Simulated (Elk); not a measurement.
**CaCoS3: spin-resolved bands and density of states**

How do the spin channels of CaCoS3 fill?

Main program and level: Elk 11.2.3 (patched build); PBEsol with U = 5.28 eV, J = 0.90 eV on Co d; all-electron APW+lo, Dirac cores, scalar-relativistic bands.

## (1) The starting structure

It takes space group Pm-3m (No. 221, cubic). Conventional cell: a = 3.858 Å, b = 3.858 Å, c = 3.858 Å, α = 90.00°, β = 90.00°, γ = 90.00°. Nearest to Ca lie 12 S at 2.73 Å. Co has 6 S at 1.93 Å nearest. Nearest to S lie 2 Co at 1.93 Å and 4 Ca at 2.73 Å. invented: SrFeO3 (Pm-3m) with S for O, Ca for Sr, Co for Fe. Farther neighbours and most contacts between anions are not listed.

Coordinates:

```cif
data_structure
_symmetry_space_group_name_H-M 'Pm-3m'
_symmetry_Int_Tables_number 221
_cell_length_a 3.8578
_cell_length_b 3.8578
_cell_length_c 3.8578
_cell_angle_alpha 90.000
_cell_angle_beta 90.000
_cell_angle_gamma 90.000
_cell_volume 57.41
loop_
_atom_site_label
_atom_site_type_symbol
_atom_site_symmetry_multiplicity
_atom_site_Wyckoff_symbol
_atom_site_fract_x
_atom_site_fract_y
_atom_site_fract_z
_atom_site_occupancy
Ca1 Ca 1 a 0.00000 0.00000 0.00000 1
Co1 Co 1 b 0.50000 0.50000 0.50000 1
S1 S 3 c 0.00000 0.50000 0.50000 1
```

The cell is a made-up one and need not be a known phase.

## (2) The magnetic state

Bands and densities of states are read from a converged potential, so the magnetic state comes first.

This is the lowest of the starts that converged (ferro +).

Moments are seeded by fields in the spheres (the last three columns under atoms), set against the wanted direction and reduced each loop.

elk.in reads:

```
tasks
  0
  33
  73

xctype
  22

rgkmax
  7.0

nempty
  14

swidth
  0.005

reducebf
  0.6

epsengy
  1e-05

maxscl
  100

lmaxi
  2

spinpol
  .true.

sppath
  './'

avec
  7.29021945865 0.00000000000 0.00000000000
  0.00000000000 7.29021945865 0.00000000000
  0.00000000000 0.00000000000 7.29021945865

atoms
  3
  'Ca.in'
  1
  0.0000000000 0.0000000000 0.0000000000   0.000000 0.000000 0.000000
  'Co.in'
  1
  0.5000000000 0.5000000000 0.5000000000   0.000000 0.000000 -0.300000
  'S.in'
  3
  0.0000000000 0.5000000000 0.5000000000   0.000000 0.000000 0.000000
  0.5000000000 0.0000000000 0.5000000000   0.000000 0.000000 0.000000
  0.5000000000 0.5000000000 0.0000000000   0.000000 0.000000 0.000000

ngridk
  6 6 6

dft+u
  1 1
  2 2 0.194036 0.033074

plot3d
  0 0 0
  1 0 0
  0 1 0
  0 0 1
  20 20 20
```

On the command line:

```console
> OMP_NUM_THREADS=4 elk
```

Numbers of over 12 decimals in the logs are rounded to 6 here.

The log of the run:

```text
Warning(linengy): could not find 1 linearisation energies in s.c. loop 1
Warning(linengy): could not find 1 linearisation energies in s.c. loop 2
Warning(linengy): could not find 1 linearisation energies in s.c. loop 3
Warning(linengy): could not find 1 linearisation energies in s.c. loop 4
Warning(linengy): could not find 1 linearisation energies in s.c. loop 5
Warning(linengy): could not find 1 linearisation energies in s.c. loop 6
Warning(linengy): could not find 1 linearisation energies in s.c. loop 7
Warning(linengy): could not find 1 linearisation energies in s.c. loop 8
Warning(linengy): could not find 1 linearisation energies in s.c. loop 9
Warning(linengy): could not find 1 linearisation energies in s.c. loop 10
Warning(linengy): could not find 1 linearisation energies in s.c. loop 11
Warning(linengy): could not find 1 linearisation energies in s.c. loop 12
Warning(linengy): could not find 1 linearisation energies in s.c. loop 13
Warning(linengy): could not find 1 linearisation energies in s.c. loop 14
Warning(linengy): could not find 1 linearisation energies in s.c. loop 15
Warning(linengy): could not find 1 linearisation energies in s.c. loop 16
Warning(linengy): could not find 1 linearisation energies in s.c. loop 17
Warning(linengy): could not find 1 linearisation energies in s.c. loop 18
Warning(linengy): could not find 1 linearisation energies in s.c. loop 19
Warning(linengy): could not find 1 linearisation energies in s.c. loop 20
Warning(linengy): could not find 1 linearisation energies in s.c. loop 21
Warning(linengy): could not find 1 linearisation energies in s.c. loop 22
Warning(linengy): could not find 1 linearisation energies in s.c. loop 23
Warning(linengy): could not find 1 linearisation energies in s.c. loop 24
Warning(linengy): could not find 1 linearisation energies in s.c. loop 25
Warning(linengy): could not find 1 linearisation energies in s.c. loop 26
Warning(linengy): could not find 1 linearisation energies in s.c. loop 27
Warning(linengy): could not find 1 linearisation energies in s.c. loop 28
Warning(linengy): could not find 1 linearisation energies in s.c. loop 29
Warning(linengy): could not find 1 linearisation energies in s.c. loop 30
Warning(linengy): could not find 1 linearisation energies in s.c. loop 31
Warning(linengy): could not find 1 linearisation energies in s.c. loop 32
Warning(linengy): could not find 1 linearisation energies in s.c. loop 33
Warning(linengy): could not find 1 linearisation energies in s.c. loop 34
Warning(linengy): could not find 1 linearisation energies in s.c. loop 35
Warning(linengy): could not find 1 linearisation energies in s.c. loop 36
Warning(linengy): could not find 1 linearisation energies in s.c. loop 37
Warning(linengy): could not find 1 linearisation energies in s.c. loop 38
Warning(linengy): could not find 1 linearisation energies in s.c. loop 39
Warning(linengy): could not find 1 linearisation energies in s.c. loop 40
Warning(linengy): could not find 1 linearisation energies in s.c. loop 41
Warning(linengy): could not find 1 linearisation energies in s.c. loop 42
Warning(linengy): could not find 1 linearisation energies in s.c. loop 43
Warning(linengy): could not find 1 linearisation energies in s.c. loop 44
Warning(linengy): could not find 1 linearisation energies in s.c. loop 45
Warning(linengy): could not find 1 linearisation energies in s.c. loop 46
Warning(linengy): could not find 1 linearisation energies in s.c. loop 47
Warning(linengy): could not find 1 linearisation energies in s.c. loop 48
Warning(linengy): could not find 1 linearisation energies in s.c. loop 49
Warning(linengy): could not find 1 linearisation energies in s.c. loop 50
Warning(linengy): could not find 1 linearisation energies in s.c. loop 51
Warning(linengy): could not find 1 linearisation energies in s.c. loop 52
Warning(linengy): could not find 1 linearisation energies in s.c. loop 53
Warning(linengy): could not find 1 linearisation energies in s.c. loop 54
Warning(linengy): could not find 1 linearisation energies in s.c. loop 55
Warning(linengy): could not find 1 linearisation energies in s.c. loop 56
Warning(linengy): could not find 1 linearisation energies in s.c. loop 57
Warning(linengy): could not find 1 linearisation energies in s.c. loop 58
Warning(linengy): could not find 1 linearisation energies in s.c. loop 59
Warning(linengy): could not find 1 linearisation energies in s.c. loop 60
Warning(linengy): could not find 1 linearisation energies in s.c. loop 61
Warning(linengy): could not find 1 linearisation energies in s.c. loop 62
Warning(linengy): could not find 1 linearisation energies in s.c. loop 63
Warning(linengy): could not find 1 linearisation energies in s.c. loop 64
Warning(linengy): could not find 1 linearisation energies in s.c. loop 65
Warning(linengy): could not find 1 linearisation energies in s.c. loop 66
Warning(linengy): could not find 1 linearisation energies in s.c. loop 67
Warning(gndstate): core states of species 2 leak from the muffin-tin :   0.7734765016E-02
Warning(gndstate): core states of species 3 leak from the muffin-tin :   0.1771876551E-02
Warning(gndstate): forces or DFT+U at lmaxo under 8 : 6
  [figures from our tests cut]: type lmaxo 8 and lmaxapw 10

--- INFO.OUT ---
┌─────────────────────────┐
│ Elk code version 11.2.3 │
└─────────────────────────┘

[...]
Radial integration step length :    1

G-vector grid sizes :     28    28    28
Number of G-vectors :    11123

Maximum angular momentum used for
 APW functions            :    8
 outer part of muffin-tin :    6
 inner part of muffin-tin :    2

Number of empty states         :     70
Total number of valence states :    184
Total number of core states    :     52

Third-order local-orbitals added for an l without core states : T
Total number of local-orbitals :     45

Exchange-correlation functional :     22     0     0
 PBEsol, Phys. Rev. Lett. 100, 136406 (2008)
 gradient requirement :    1
 generalised gradient approximation (GGA)

DFT+U calculation
 fully localised limit (FLL)
 see Phys. Rev. B 52, R5467 (1995)
 species : 2 (Co), l = 2, U =   0.19403600, J =   0.03307400

Smearing type :    3
 Fermi-Dirac
Smearing width :   0.5000000000E-02
Effective electronic temperature (K) :    1578.875124

Mixing type :    3
 Broyden mixing, J. Phys. A: Math. Gen. 17, L317 (1984)

Kohn-Sham potential initialised from atomic data

┌──────────────────────────────┐
│ Self-consistent loop started │
└──────────────────────────────┘

┌─────────────────┐
│ Loop number : 1 │
└─────────────────┘

Energies :
 Fermi                       :     0.356208
 sum of occupied eigenvalues :     -1855.9775428353
 electron kinetic            :      3303.9493916052
 core electron kinetic       :      3077.2856823218
 Coulomb                     :     -6402.6541332180
 Coulomb potential           :     -4918.0178295732
 nuclear-nuclear             :     -583.67888019416
 electron-nuclear            :     -6736.1194542353
 Hartree                     :      917.14420121148
 Madelung                    :     -3943.6452184314
 xc potential                :     -241.86036331018
 xc effective B-field        :    -0.14678136986903E-01
 external B-field            :      0.000000
 exchange                    :     -165.34646418609
 correlation                 :     -4.754575
 DFT+U                       :     0.448300
 electron entropic           :    -0.70637987945052E-02
 total energy                :     -3268.3645446739
 (external B-field energy excluded from total)

Density of states at Fermi energy :    88.88960730
 (states/Hartree/unit cell)

Estimated indirect band gap :   0.4138313275E-03
 from k-point 10 to k-point 18
Estimated direct band gap   :   0.1773731167E-02
 at k-point 8

Charges :
 core                        :    52.00000000
 valence                     :    43.00000000
 interstitial                :    11.36738777
 muffin-tins (core leakage)
  species : 1 (Ca)
   atom 1                    :    18.33740297     ( -0.1979760818E-06)
  species : 2 (Co)
   atom 1                    :    26.06278021     (  0.7676305530E-02)
  species : 3 (S)
   atom 1                    :    13.07747635     (  0.1799094261E-02)
   atom 2                    :    13.07747635     (  0.1799094261E-02)
   atom 3                    :    13.07747635     (  0.1799094261E-02)
 total in muffin-tins        :    83.63261223
 total calculated charge     :    94.98678109
 total charge                :    95.00000000
 error                       :   0.1321891395E-01

Moments :
 interstitial                :   0.1174213274E-01
 muffin-tins
  species : 1 (Ca)
   atom 1                    :   0.7844304919E-02
  species : 2 (Co)
   atom 1                    :   0.7729195759
  species : 3 (S)
   atom 1                    :   0.1453665069E-01
   atom 2                    :   0.1453665069E-01
   atom 3                    :   0.1453665069E-01
 total in muffin-tins        :   0.8243738328
 total moment                :   0.8361159656

[... earlier loops left out ...]

┌──────────────────┐
│ Loop number : 67 │
└──────────────────┘

Energies :
 Fermi                       :     0.484691
 sum of occupied eigenvalues :     -1843.0684742567
 electron kinetic            :      3301.7115863489
 core electron kinetic       :      3077.1142527677
 Coulomb                     :     -6399.5571281643
 Coulomb potential           :     -4922.7790843842
 nuclear-nuclear             :     -583.67888019416
 electron-nuclear            :     -6725.1036675270
 Hartree                     :      909.22541955680
 Madelung                    :     -3938.1675859722
 xc potential                :     -221.99982664775
 xc effective B-field        :    -0.11498565870900E-02
 external B-field            :      0.000000
 exchange                    :     -165.00385554289
 correlation                 :     -4.750375
 DFT+U                       :     0.417520
 electron entropic           :    -0.65391181766316E-02
 total energy                :     -3267.1887920621
 (external B-field energy excluded from total)

Density of states at Fermi energy :    79.16876014
 (states/Hartree/unit cell)

Estimated indirect band gap :   0.1744906706E-02
 from k-point 10 to k-point 3
Estimated direct band gap   :   0.9264153968E-02
 at k-point 5

Charges :
 core                        :    52.00000000
 valence                     :    43.00000000
 interstitial                :    11.63491105
 muffin-tins (core leakage)
  species : 1 (Ca)
   atom 1                    :    18.37689532     ( -0.1982185172E-06)
  species : 2 (Co)
   atom 1                    :    25.65788978     (  0.7734765016E-02)
  species : 3 (S)
   atom 1                    :    13.11010128     (  0.1771876551E-02)
   atom 2                    :    13.11010128     (  0.1771876551E-02)
   atom 3                    :    13.11010128     (  0.1771876551E-02)
 total in muffin-tins        :    83.36508895
 total calculated charge     :    94.98679203
 total charge                :    95.00000000
 error                       :   0.1320797038E-01

Moments :
 interstitial                :   0.2116742782E-01
 muffin-tins
  species : 1 (Ca)
   atom 1                    :   0.2230157230E-02
  species : 2 (Co)
   atom 1                    :   0.1918137417
  species : 3 (S)
   atom 1                    :   0.3334430093E-02
   atom 2                    :   0.3334430093E-02
   atom 3                    :   0.3334430093E-02
 total in muffin-tins        :   0.2040471892
 total moment                :   0.2252146171

┌──────────────────────────────┐
│ Self-consistent loop stopped │
└──────────────────────────────┘

Warning : core states of species 2 leak from the muffin-tin :   0.7734765016E-02

Warning : core states of species 3 leak from the muffin-tin :   0.1771876551E-02

Warning : forces or DFT+U at lmaxo under 8 : 6

Wrote STATE.OUT
```

Wall time 6 min (4 threads of Arm Neoverse V1, shared host); peak memory 0.3 GiB; 23 min of CPU time.

Spin moment in the muffin-tin sphere by atom:

| atom | spin moment in the muffin-tin sphere (μB) |
| --- | --- |
| Ca1 | 0.002 |
| Co2 | 0.192 |
| S3 | 0.003 |
| S4 | 0.003 |
| S5 | 0.003 |

This step gave:

- density of states at the Fermi level: 2.909 states/eV/cell
- moment between the spheres: 0.02117 μB
- magnetization: 0.2252 μB
- final state: ferromagnetic

(Part 1 of 2 ends here.)

[Logs and program files are shortened in this print: banners, set-up blocks, solver, clock and traceback lines can be left out without a mark of their own.]

[Logs are printed without paths, hosts, clocks, repeated set-up lines and the standing remarks that a program may print on its own settings, such as how far it seeks lower states.]

[Hosts, paths, dates, database ids (printed as entryN), source tags and the programs' standing remarks are cut or masked in the printed files.]

[Where a cell is said to come from a database of computed structures, the database is the Materials Project.]
